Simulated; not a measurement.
The system is BaMgMnO3, space group Cm.

```xyz
6
Lattice="5.7647 -2.1543 0.0000 5.7647 2.1543 0.0000 -1.1311 0.0000 3.4745" Properties=species:S:1:pos:R:3 pbc="T T T"
Ba    8.9920    0.0000    2.2134
Mg    5.7227    0.0000    1.0881
Mn    0.6615    0.0000    3.2475
O     3.7789    0.0000    0.4789
O     0.1082    0.0000    1.1369
O     6.0974    0.0000    3.1275
```

Method: LDA with U = 3.2 eV on Mn d; plane-wave spin-polarised DFT, collinear, default PAW files, self-consistent single point. Settings: cutoff 420 eV, 6×6×8 k-mesh, Fermi-Dirac occupations, smearing width 0.05 eV, search for lower states off, initial order ferro +, supercell matrix ([1, 0, 0], [0, 1, 0], [0, 0, 1]), start orbitals matrices of the lowest run, PAW set soft 2, starting moments 0 0 4.5 0 0 0 μB. The run is spin-polarised. Functional: LDA with U = 3.2 eV on Mn d. The cell is a computed entry of a database, at its computed volume; whether it is the phase that this substance takes at low temperature was not checked, so the results belong to this structure alone. The program's own search for lower states was off in the run that this rests on.

Q: What does the calculation give for the site moment?

The site moments add up to 4.26 μB, near the cell's 5.00 μB; the rest lies between the atoms. Of the site moment by atom, the largest in size is 4.05 μB, on Mn3.

Site moment by atom:

| atom | site moment (μB) |
| --- | --- |
| Ba1 | 0.01 |
| Mg2 | 0.00 |
| Mn3 | 4.05 |
| O4 | 0.05 |
| O5 | 0.09 |
| O6 | 0.07 |

Measured cost: 34 s on 4 threads of Arm Neoverse V2, shared host (SCF, LDA+U, spin-polarised, BaMgMnO3, 6 atoms, k-mesh 6×6×8, cutoff 420 eV).

[Logs and program files are shortened in this print: banners, set-up blocks, solver, clock and traceback lines can be left out without a mark of their own.]

[Logs are printed without paths, hosts, clocks, repeated set-up lines and the standing remarks that a program may print on its own settings, such as how far it seeks lower states.]

[Hosts, paths, dates, database ids (printed as entryN), source tags and the programs' standing remarks are cut or masked in the printed files.]

[Where a cell is said to come from a database of computed structures, the database is the Materials Project.]
